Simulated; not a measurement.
# The self-interstitial O_i (8-fold void) in SiO2 (P3_121) at charge +1

One charge state (+1) of a self-interstitial in SiO2 (P3_121), run in a cell of 72 host atoms with 1 O put in.

Method: plane-wave PAW DFT, r2SCAN and PBEsol; relaxation and single points of a defect supercell at fixed charge in a uniform background.

## Step 1: Set-up

The cell holds 73 atoms: 24 Si and 49 O. Its edges and angles: a = 9.842 Å, b = 9.842 Å, c = 10.833 Å, α = 90.0°, β = 90.0°, γ = 120.0°. It derives from SiO2 (space group P3_121). Nearest the centre at fractional (1.000, 0.173, 0.083): O73 at 0.00 Å, O54 at 2.26 Å, O6 at 2.26 Å, O59 at 2.27 Å, O7 at 2.27 Å, O13 at 2.39 Å, O44 at 2.39 Å, Si1 at 2.47 Å. The cell carries charge +1.

The host's dielectric constants go in as inputs: (2.49, 2.49, 2.52) for the electrons alone, (4.64, 4.64, 4.86) with the ions, computed on the host (DFPT, PBEsol, on the r2SCAN cell), and a cell off the functional's own equilibrium shifts the ionic part.

The cell's shortest repeat is 9.8 Å.

Spin is on, and the cell's moment is fixed at 1 μB.

## Step 2: Geometry, r2SCAN

Each atom starts 0.05 Å or so off its site in a random direction: a symmetric start keeps its symmetry, and would miss off-centre moves and Jahn–Teller distortions. Forces are taken at one point at (¼, ¼, ¼). The cell holds 1 electron fewer than the neutral one, with a uniform background that keeps it neutral on the whole. The electron count is odd, so at least one spin is unpaired; this run locks the moment at 1 μB.

qp1_M1.relax/input.yaml

```yaml
crystal:
  lattice:
    - [9.84220413, 0.0, 0.0]
    - [-4.92110207, 8.52359881, 0.0]
    - [0.0, 0.0, 10.83306953]
  atoms:
    - { symbol: Si, position: [0.26551436, 0.26551436, 0.0] }
    - { symbol: Si, position: [0.0, 0.23448564, 0.33333333] }
    - { symbol: Si, position: [0.23448564, 0.0, 0.16666667] }
    - { symbol: O, position: [0.13451903, 0.2066065, 0.39229212] }
    - { symbol: O, position: [0.2933935, 0.42791253, 0.05895878] }
    - { symbol: O, position: [0.07208747, 0.36548097, 0.22562545] }
    - { symbol: O, position: [0.2066065, 0.13451903, 0.10770788] }
    - { symbol: O, position: [0.36548097, 0.07208747, 0.27437455] }
    - { symbol: O, position: [0.42791253, 0.2933935, 0.44104122] }
    - { symbol: Si, position: [0.26551436, 0.26551436, 0.5] }
    - { symbol: Si, position: [0.0, 0.23448564, 0.83333333] }
    - { symbol: Si, position: [0.23448564, 0.0, 0.66666667] }
    - { symbol: O, position: [0.13451903, 0.2066065, 0.89229212] }
    - { symbol: O, position: [0.2933935, 0.42791253, 0.55895878] }
    - { symbol: O, position: [0.07208747, 0.36548097, 0.72562545] }
    - { symbol: O, position: [0.2066065, 0.13451903, 0.60770788] }
    - { symbol: O, position: [0.36548097, 0.07208747, 0.77437455] }
    - { symbol: O, position: [0.42791253, 0.2933935, 0.94104122] }
    - { symbol: Si, position: [0.26551436, 0.76551436, 0.0] }
    - { symbol: Si, position: [0.0, 0.73448564, 0.33333333] }
    - { symbol: Si, position: [0.23448564, 0.5, 0.16666667] }
    - { symbol: O, position: [0.13451903, 0.7066065, 0.39229212] }
    - { symbol: O, position: [0.2933935, 0.92791253, 0.05895878] }
    - { symbol: O, position: [0.07208747, 0.86548097, 0.22562545] }
    - { symbol: O, position: [0.2066065, 0.63451903, 0.10770788] }
    - { symbol: O, position: [0.36548097, 0.57208747, 0.27437455] }
    - { symbol: O, position: [0.42791253, 0.7933935, 0.44104122] }
    - { symbol: Si, position: [0.26551436, 0.76551436, 0.5] }
    - { symbol: Si, position: [0.0, 0.73448564, 0.83333333] }
    - { symbol: Si, position: [0.23448564, 0.5, 0.66666667] }
    - { symbol: O, position: [0.13451903, 0.7066065, 0.89229212] }
    - { symbol: O, position: [0.2933935, 0.92791253, 0.55895878] }
    - { symbol: O, position: [0.07208747, 0.86548097, 0.72562545] }
    - { symbol: O, position: [0.2066065, 0.63451903, 0.60770788] }
    - { symbol: O, position: [0.36548097, 0.57208747, 0.77437455] }
    - { symbol: O, position: [0.42791253, 0.7933935, 0.94104122] }
    - { symbol: Si, position: [0.76551436, 0.26551436, 0.0] }
    - { symbol: Si, position: [0.5, 0.23448564, 0.33333333] }
    - { symbol: Si, position: [0.73448564, 0.0, 0.16666667] }
    - { symbol: O, position: [0.63451903, 0.2066065, 0.39229212] }
    - { symbol: O, position: [0.7933935, 0.42791253, 0.05895878] }
    - { symbol: O, position: [0.57208747, 0.36548097, 0.22562545] }
    - { symbol: O, position: [0.7066065, 0.13451903, 0.10770788] }
    - { symbol: O, position: [0.86548097, 0.07208747, 0.27437455] }
    - { symbol: O, position: [0.92791253, 0.2933935, 0.44104122] }
    - { symbol: Si, position: [0.76551436, 0.26551436, 0.5] }
    - { symbol: Si, position: [0.5, 0.23448564, 0.83333333] }
    - { symbol: Si, position: [0.73448564, 0.0, 0.66666667] }
    - { symbol: O, position: [0.63451903, 0.2066065, 0.89229212] }
    - { symbol: O, position: [0.7933935, 0.42791253, 0.55895878] }
    - { symbol: O, position: [0.57208747, 0.36548097, 0.72562545] }
    - { symbol: O, position: [0.7066065, 0.13451903, 0.60770788] }
    - { symbol: O, position: [0.86548097, 0.07208747, 0.77437455] }
    - { symbol: O, position: [0.92791253, 0.2933935, 0.94104122] }
    - { symbol: Si, position: [0.76551436, 0.76551436, 0.0] }
    - { symbol: Si, position: [0.5, 0.73448564, 0.33333333] }
    - { symbol: Si, position: [0.73448564, 0.5, 0.16666667] }
    - { symbol: O, position: [0.63451903, 0.7066065, 0.39229212] }
    - { symbol: O, position: [0.7933935, 0.92791253, 0.05895878] }
    - { symbol: O, position: [0.57208747, 0.86548097, 0.22562545] }
    - { symbol: O, position: [0.7066065, 0.63451903, 0.10770788] }
    - { symbol: O, position: [0.86548097, 0.57208747, 0.27437455] }
    - { symbol: O, position: [0.92791253, 0.7933935, 0.44104122] }
    - { symbol: Si, position: [0.76551436, 0.76551436, 0.5] }
    - { symbol: Si, position: [0.5, 0.73448564, 0.83333333] }
    - { symbol: Si, position: [0.73448564, 0.5, 0.66666667] }
    - { symbol: O, position: [0.63451903, 0.7066065, 0.89229212] }
    - { symbol: O, position: [0.7933935, 0.92791253, 0.55895878] }
    - { symbol: O, position: [0.57208747, 0.86548097, 0.72562545] }
    - { symbol: O, position: [0.7066065, 0.63451903, 0.60770788] }
    - { symbol: O, position: [0.86548097, 0.57208747, 0.77437455] }
    - { symbol: O, position: [0.92791253, 0.7933935, 0.94104122] }
    - { symbol: O, position: [1.0, 0.173454, 0.083333] }
  host:
    repeats: [2, 2, 2]
    atoms:
      - { symbol: Si, position: [0.53102872, 0.53102872, 0.0] }
      - { symbol: Si, position: [0.0, 0.46897128, 0.66666667] }
      # ... 7 more atoms of the perfect host
total_charge: 1
basis:
  ecutwfc: 500
  xc_grid: 2
hamiltonian:
  xc: r2scan
  pseudopotentials: { kind: paw, paw: { folder: soft_1 } }
kpoints:
  mp_grid: { grid: [1, 1, 1], shift: [0.25, 0.25, 0.25] }
magnetization:
  spin_polarized: true
  initial_magnetization: 1
  spin_locking: { lock_magnetization: hard }
scf:
  occupations: { method: fixed }
  max_iter: 60
output:
  forces: true
  charged_corrections:
    epsilon: [2.49, 2.49, 2.52]
    static_epsilon: [4.64, 4.64, 4.86]
    defect_position: [1.0, 0.173454, 0.083333]
relax:
  f_tol: 0.02
  max_steps: 80
  random_displacement: { amplitude: 0.05, seed: 1938 }
checkpoint:
  write: "../qp1_M1.relax.run"
  compress: false
  write_wavefunctions: true
  write_every: 100000
```

Started as:

```
$ dft run input.yaml --threads 8 --pin off --max-ram 22609MiB --backend cpu --events-out ev --progress --plain --runs-dir out
```

Numbers of over 12 decimals in the logs are rounded to 6 here.

Log:

```text
[... repeated set-up lines and file paths are left out, and long positions are rounded to six places ...]
Warning: This run holds its total moment fixed (magnetization.spin_locking.lock_magnetization: hard) and mixes its density by anderson or broyden (scf.mixing.algorithm, typed or taken by auto). [...]
Engine: dft, aarch64-unknown-linux-gnu
Pseudopotentials: kind: paw
Pseudopotential: Si, paw, valence charge 4, recommended cutoff 500 eV (meta_gga), soft_1/Si.paw
Pseudopotential: O, paw, valence charge 6, recommended cutoff 500 eV (meta_gga), soft_1/O.paw
Functional definition: r2SCAN
  parameter k0 = 0.174
  parameter k1 = 0.065
  parameter a1 = 4.9479
  exchange = r2scan_x(k0 = k0, k1 = k1, a1 = a1)
  correlation = r2scan_c
Crystal: 73 atoms, lattice volume = 908.797 Å³
Basis set: ecut = 500 eV, 23025 PW (Γ), exchange–correlation on 144×144×160 points (8 copies of the dense FFT grid, shifted against one another)
Bands: 268, of which v1, the nominal top of the filled ones, is band 195 counted from 1 (194 counted from 0)
Symmetry: 1 space group operations
k-points: 1
Non-local potential: Si, projectors of the file, l = 0: 2, l = 1: 2, l = 2: 1
Non-local potential: O, projectors of the file, l = 0: 2, l = 1: 2, l = 2: 1
PAW form: soft (Blöchl's): semilocal exchange-correlation on the pseudo side does not see the compensation charge
PAW frozen core: Si, regenerated for the run's functional (the file was generated under x = pbe(κ = 0.804, μ = 0.219515), c = pbe(β = 0.066725))
PAW frozen core: O, regenerated for the run's functional (the file was generated under x = pbe(κ = 0.804, μ = 0.219515), c = pbe(β = 0.066725))
PAW one-centre angular grid: Si, 302 points (default); XC on 160 Gauss nodes
PAW one-centre angular grid: O, 302 points (default); XC on 160 Gauss nodes
Initial density: superposition of atomic densities (chi_scale 0.1, normalization cell, long waves kept (reshape's long-wave potential 0.17 eV rms))
Starting moments: Σ|m| = 1 μB on 73 of 73 sites
Initial wavefunctions: pseudopotential atomic-orbital guess
Functional: x = r2scan, c = r2scan; τ floored in thin density (d = 2e-4 eV/Å³)
SCF iter   1: F=—  HF=-43318.856874 eV  |F-HF|=—  |Δ(HF+E_count)|=         —  Δρ=7.44e-2 (↑6.99e-2 ↓7.44e-2)  dr2=1.72e2  dr2_τ=4.52e0  dr2_m=1.14e0  M=1.000 μB ∫|m|=1.054 μB  β_m=1.20  ethr=3.10e-3  ⟨swp⟩=5.0  Hψ=1744  notcnv=0  defer=138
preconditioner: auto → Resta (q_TF=auto, 2.368 Å⁻¹)  ε∞=2.9  [insulator: Δε(μ)=0.112 eV  Ē_g=15.293 eV  n_scr=212 (ndim 8)  ℏωp=21.1 eV  f_vac=0.004  ε∞_Penn≈2.9]
spin=Collinear: Resta preconditioning applied to the charge; magnetization (m = ρ↑ − ρ↓) channel mixes plain (no charge-response kernel on spin).
SCF iter   2: F=—  HF=-43284.842112 eV  |F-HF|=—  |Δ(HF+E_count)|=    3.40e1  Δρ=3.43e-2 (↑3.43e-2 ↓3.37e-2)  dr2=3.91e1  dr2_τ=5.68e-1  dr2_m=4.83e-2  M=1.000 μB ∫|m|=1.423 μB  β_m=1.20  ethr=3.10e-3  ⟨swp⟩=3.5  Hψ=955  notcnv=0  defer=143  κ⁻¹=1.0e0(r=1)
SCF iter   3: F=—  HF=-43282.553283 eV  |F-HF|=—  |Δ(HF+E_count)|=    2.29e0  Δρ=2.54e-2 (↑2.54e-2 ↓1.96e-2)  dr2=1.55e1  dr2_τ=2.05e-1  dr2_m=2.57e-1  M=1.000 μB ∫|m|=2.378 μB  β_m=1.20  ethr=3.10e-3  ⟨swp⟩=3.0  Hψ=911  notcnv=0  defer=143  κ⁻¹=1.2e-1(r=2)
SCF iter   4: F=—  HF=-43282.798419 eV  |F-HF|=—  |Δ(HF+E_count)|=   2.45e-1  Δρ=2.02e-2 (↑2.02e-2 ↓1.57e-2)  dr2=7.72e0  dr2_τ=1.73e-1  dr2_m=5.84e-1  M=1.000 μB ∫|m|=2.020 μB  β_m=1.20  ethr=3.10e-3  ⟨swp⟩=3.0  Hψ=852  notcnv=0  defer=143  κ⁻¹=7.4e-2(r=3)
SCF iter   5: F=—  HF=-43283.327260 eV  |F-HF|=—  |Δ(HF+E_count)|=   5.29e-1  Δρ=1.27e-2 (↑1.27e-2 ↓1.11e-2)  dr2=3.98e0  dr2_τ=6.24e-2  dr2_m=3.87e-2  M=1.000 μB ∫|m|=2.075 μB  β_m=1.20  ethr=1.99e-3  ⟨swp⟩=2.0  Hψ=777  notcnv=0  defer=143  κ⁻¹=8.7e-3(r=4)
SCF iter   6: F=—  HF=-43283.734884 eV  |F-HF|=—  |Δ(HF+E_count)|=   4.08e-1  Δρ=1.43e-2 (↑1.43e-2 ↓5.89e-3)  dr2=2.67e0  dr2_τ=5.80e-2  dr2_m=3.56e-1  M=1.000 μB ∫|m|=2.872 μB  β_m=1.20  ethr=1.02e-3  ⟨swp⟩=2.5  Hψ=704  notcnv=0  defer=143  κ⁻¹=6.5e-3(r=5)
SCF iter   7: F=—  HF=-43283.699032 eV  |F-HF|=—  |Δ(HF+E_count)|=   3.59e-2  Δρ=1.01e-2 (↑1.01e-2 ↓4.65e-3)  dr2=1.38e0  dr2_τ=2.77e-2  dr2_m=1.51e-1  M=1.000 μB ∫|m|=2.874 μB  β_m=1.20  ethr=6.87e-4  ⟨swp⟩=2.0  Hψ=549  notcnv=0  defer=143  κ⁻¹=1.2e-3(r=6)
SCF iter   8: F=—  HF=-43283.743658 eV  |F-HF|=—  |Δ(HF+E_count)|=   4.46e-2  Δρ=7.46e-3 (↑7.46e-3 ↓2.73e-3)  dr2=7.88e-1  dr2_τ=1.55e-2  dr2_m=1.00e-1  M=1.000 μB ∫|m|=2.944 μB  β_m=1.20  ethr=3.54e-4  ⟨swp⟩=2.5  Hψ=628  notcnv=0  defer=143  κ⁻¹=8.4e-4(r=7)
SCF iter   9: F=—  HF=-43283.775955 eV  |F-HF|=—  |Δ(HF+E_count)|=   3.23e-2  Δρ=3.59e-3 (↑3.59e-3 ↓2.23e-3)  dr2=2.25e-1  dr2_τ=5.09e-3  dr2_m=2.35e-2  M=1.000 μB ∫|m|=2.818 μB  β_m=1.20  ethr=2.03e-4  ⟨swp⟩=2.0  Hψ=479  notcnv=0  defer=143  κ⁻¹=5.3e-4(r=8)
SCF iter  10: F=—  HF=-43283.840714 eV  |F-HF|=—  |Δ(HF+E_count)|=   6.48e-2  Δρ=6.15e-3 (↑6.15e-3 ↓1.10e-3)  dr2=5.56e-1  dr2_τ=9.86e-3  dr2_m=8.69e-2  M=1.000 μB ∫|m|=2.518 μB  β_m=1.20  ethr=5.80e-5  ⟨swp⟩=2.5  Hψ=746  notcnv=0  defer=143  κ⁻¹=9.2e-4(r=8)
[...]
relax step  11: F+E_penalty+E_count = -43287.17598399 eV  Δ(F+E_penalty+E_count) = +1.266e-3 eV  max|allowed force component| = 5.935e-2 eV/Å  Δτ_max = 0.0160 Å  (14 SCF iters, rejected (line search))
[...]
relax step  12: F+E_penalty+E_count = -43287.17781847 eV  Δ(F+E_penalty+E_count) = -5.688e-4 eV  max|allowed force component| = 1.073e-2 eV/Å  Δτ_max = 0.0080 Å  (13 SCF iters, accepted)
NSCF: frozen V_eff on 1 k-points
the band table was solved once a step of the walk had ended and its energy, with any forces and stress, was formed, with the checks that follow a solve (2964 applications of the Hamiltonian). They found nothing against the state; [...]
iter 1 solved again at ethr=1.16e-11 eV; its pass at ethr=3.10e-3 eV (dr2=4.53e-8 eV) is discarded
SCF iter   1: F=—  HF=-43287.177818 eV  |F-HF|=—  |Δ(HF+E_count)|=         —  Δρ=1.77e-6 (↑1.47e-6 ↓1.77e-6)  dr2=4.53e-8  dr2_τ=1.43e-9  dr2_m=3.26e-9  M=1.000 μB ∫|m|=2.790 μB  β_m=1.20  ethr=1.16e-11  ⟨swp⟩=1.0  Hψ=1494  notcnv=0
SCF iter   2: F=-43287.177818 eV  HF=-43287.177818 eV  |F-HF|=2.97e-8  |Δ(HF+E_count)|=   2.34e-8  Δρ=1.41e-6 (↑1.10e-6 ↓1.41e-6)  dr2=2.88e-8  dr2_τ=5.35e-10  dr2_m=8.47e-10  M=1.000 μB ∫|m|=2.790 μB  ethr=1.16e-11  ⟨swp⟩=3.0  Hψ=1082  notcnv=0
SCF 13 converged in 2 iterations: F = -43287.177818 eV  dr2 = 2.88e-8
NSCF: frozen V_eff on 1 k-points
the band table was solved once a step of the walk had ended and its energy, with any forces and stress, was formed, with the checks that follow a solve (1896 applications of the Hamiltonian). They found nothing against the state; [...]
SCF converged after 2 iterations
Stability not checked: this state was not tested for a lower state beside it, because the mixer in use, unlike msr1, does not test its closes by its own steps (another_mixer; see scf.mixing.algorithm and scf.lower_state_search)
Magnetization: 1.0000 μB (195.0000 up, 194.0000 down)
Absolute magnetization: 2.7905 μB (∫|ρ↑−ρ↓|, with the PAW one-centre terms)
Spin contamination: 0.9524 ħ² per cell (⟨S²⟩ above its minimum at these occupations)
Per-site moments (μB) at R_I (Å): [(0.000591938, 0.664703), (0.000164811, 0.663059), (0.000670817, 0.664344), [... 70 left out ...]
Free energy (F): -43287.177818 eV
Harris-Foulkes:  -43287.177818 eV  (|F-HF|=2.97e-8)
Internal energy: -43287.177818 eV  (E = F + TS)
E sigma→0 (E₀):  -43287.177818 eV
Fermi energy:    2.279594 (↑ 2.078785, ↓ 2.414540) eV
--- Per-component energies (eV) ---
  E_band       = -1951.743908
  E_kinetic    = 9548.155677
  E_local      = -23684.477357  (includes V_loc(G=0)·N_el)
  E_nonlocal   = 3042.570914
  E_hartree    = 8682.451199
  E_xc         = -4779.834670
  E_vxc        = -6307.152418  (∫ρ·V_xc dr)
  E_paw        = -20565.679911  (= ΣΔE_a)
  E_vpaw       = -2310.544658  (= ΣTr[D̂ρ^β])
  E_aug_tail   = 0.013888  (compensation charges beyond the density's cutoff)
  E_vtau       = 394.789822  (kinetic-family band-sum trace: ∫τ·v_τ [+ j·A + Jᵃ·Aᵃ] dr)
  E_ewald      = -15526.978050
  E_core_change = -3.399510  (= ΣΔE_core)
  E_smearing   = -0.000000  (= −TS)
  E_closure    = 0.000000  (closes the sum)
  E_deformation_potential = 11.958987  (in the stress; not in F)
  Σ components = -43287.177818   (vs F -43287.177818, Δ=0.00e0)
--- Forces (eV/Å), atoms counted from 1 ---
  atom   1  Si     0.01067179    -0.00163342     0.00644186
  atom   2  Si    -0.00880749     0.00199885    -0.00474944
  [... 2 atoms left out ...]
  atom   5  O      0.00148090    -0.00012356    -0.00473370
  atom   6  O      0.00189217     0.00033653    -0.00511852
  atom   7  O     -0.00418573     0.00528143    -0.00132014
  [... 5 atoms left out ...]
  atom  13  O     -0.00386947    -0.00119209     0.00345392
  [... 25 atoms left out ...]
  atom  39  Si    -0.00679421     0.00191763     0.00429052
  [... 4 atoms left out ...]
  atom  44  O      0.00282815     0.00128818     0.00090314
  [... 9 atoms left out ...]
  atom  54  O      0.00196602     0.00284167     0.00616047
  [... 4 atoms left out ...]
  atom  59  O      0.00062894    -0.00169461     0.00022528
  [... 13 atoms left out ...]
  atom  73  O     -0.00011057    -0.00345228     0.00080557
  max |Σ_I F_I| component: 1.96e-3 eV/Å
--- Charged-cell corrections in eV (Makov–Payne, q = +1.000 e, ε = [4.640, 4.640, 4.860]) ---
  F (periodic)     = -43287.177818  (uncorrected; the corrections below are reported, never added to it)
  E_corr1          = +0.447975  (monopole, q²α_M/2ε̄L, of the cell on which ε is isotropic)
  F Makov-Payne    = -43286.729844  (F + E_corr1; no measured alignment; for a localised charge, not one spread in a band: unchecked)
  no potential alignment in this run, which stands beside a crystal: run the host's input off dft write-host-input, and read the two finished runs by dft place-levels (neither reads a slab, a wire or a sheet, whose cell leaves a vacuum)
--- Band table (eV) ---
  k-point 0 ↑: bands = ["-18.2644", "-18.0390", "-17.9481", "-17.9209", [... 260 left out ...] "15.0176", "15.1346", "15.1743", "15.1938"]
  k-point 0 ↓: bands = ["-18.1565", "-18.0166", "-17.9707", "-17.9254", [... 260 left out ...] "15.0252", "15.1389", "15.1758", "15.2003"]
--- Relaxed structure (12 steps of the walk, 9 accepted, 0 SCFs on fresh bases) ---
  F+E_penalty+E_count = -43287.17781847 eV   max|allowed force component| = 1.073e-2 eV/Å
  atoms:
    - { symbol: Si, position: [0.269128, 0.269490, -0.001715] }
    - { symbol: Si, position: [-0.002729, 0.232556, 0.339284] }
    [... 2 atoms left out ...]
    - { symbol: O, position: [0.298878, 0.429032, 0.063882] }
    - { symbol: O, position: [0.072054, 0.365816, 0.230802] }
    - { symbol: O, position: [0.220835, 0.133202, 0.101135] }
    [... 5 atoms left out ...]
    - { symbol: O, position: [0.144636, 0.215402, 0.885026] }
    [... 25 atoms left out ...]
    - { symbol: Si, position: [0.733121, 0.001934, 0.167867] }
    [... 4 atoms left out ...]
    - { symbol: O, position: [0.855706, 0.071982, 0.282598] }
    [... 9 atoms left out ...]
    - { symbol: O, position: [0.928851, 0.293947, 0.935790] }
    [... 4 atoms left out ...]
    - { symbol: O, position: [0.782019, 0.912856, 0.066079] }
    [... 13 atoms left out ...]
    - { symbol: O, position: [0.997434, 0.179835, 0.084450] }
```

Elapsed: 6.3 min, on 8 threads of Arm Neoverse V2, shared host; peak memory 3.7 GiB.

Step by step:

| step | energy less that of the first step (eV) | largest force component (eV/Å) |
| --- | --- | --- |
| 1 | 0.0000 | 4.3219 |
| 2 | -1.8739 | 2.8049 |
| 3 | -3.2682 | 0.2519 |
| 4 | -3.2933 | 0.1597 |
| 5 | -3.3105 | 0.2509 |
| 6 | -3.3160 | 0.1282 |
| 7 | -3.3143 | 0.0844 |
| 8 | -3.3267 | 0.0534 |
| 9 | -3.3259 | 0.1190 |
| 10 | -3.3286 | 0.0272 |
| 11 | -3.3273 | 0.0593 |
| 12 | -3.3291 | 0.0107 |

Relaxation steps 7, 9, 11 were tried and not accepted.

The atoms that moved most (Å, from the sites as typed, ahead of the random displacement, the mean shift of all atoms taken out):

| atom | dx | dy | dz | length |
| --- | --- | --- | --- | --- |
| O59 | -0.043 | -0.131 | 0.079 | 0.159 |
| O7 | 0.141 | -0.014 | -0.069 | 0.158 |
| O44 | -0.101 | -0.003 | 0.091 | 0.136 |
| O13 | 0.051 | 0.073 | -0.077 | 0.117 |
| O61 | -0.011 | -0.097 | -0.027 | 0.101 |
| O23 | 0.087 | -0.039 | 0.027 | 0.099 |
| O43 | -0.039 | -0.042 | -0.060 | 0.083 |
| O73 | -0.062 | 0.052 | 0.014 | 0.082 |

The largest force component ends at 0.0107 eV/Å, within the tolerance of 0.02 eV/Å. The energy fell by 3.33 eV, counted from the randomly displaced start.

Neighbours of O73 at the end:

| atom | distance (Å) |
| --- | --- |
| O6 | 2.249 |
| O54 | 2.251 |
| O59 | 2.422 |
| O7 | 2.467 |
| Si39 | 2.469 |
| O44 | 2.490 |
| O13 | 2.526 |
| Si1 | 2.538 |

(Part 1 of 2 ends here.)

[Logs are printed without paths, hosts, clocks, repeated set-up lines and the standing remarks that a program may print on its own settings, such as how far it seeks lower states.]

[Hosts, paths, dates, database ids (printed as entryN), source tags and the programs' standing remarks are cut or masked in the printed files.]

[A defect's name tells the site on which it was built; relaxed atoms can leave that site.]

[For some hosts the program warned that the k-mesh of the response run may be too coarse for force constants and the static dielectric constant; such warnings are not shown here.]
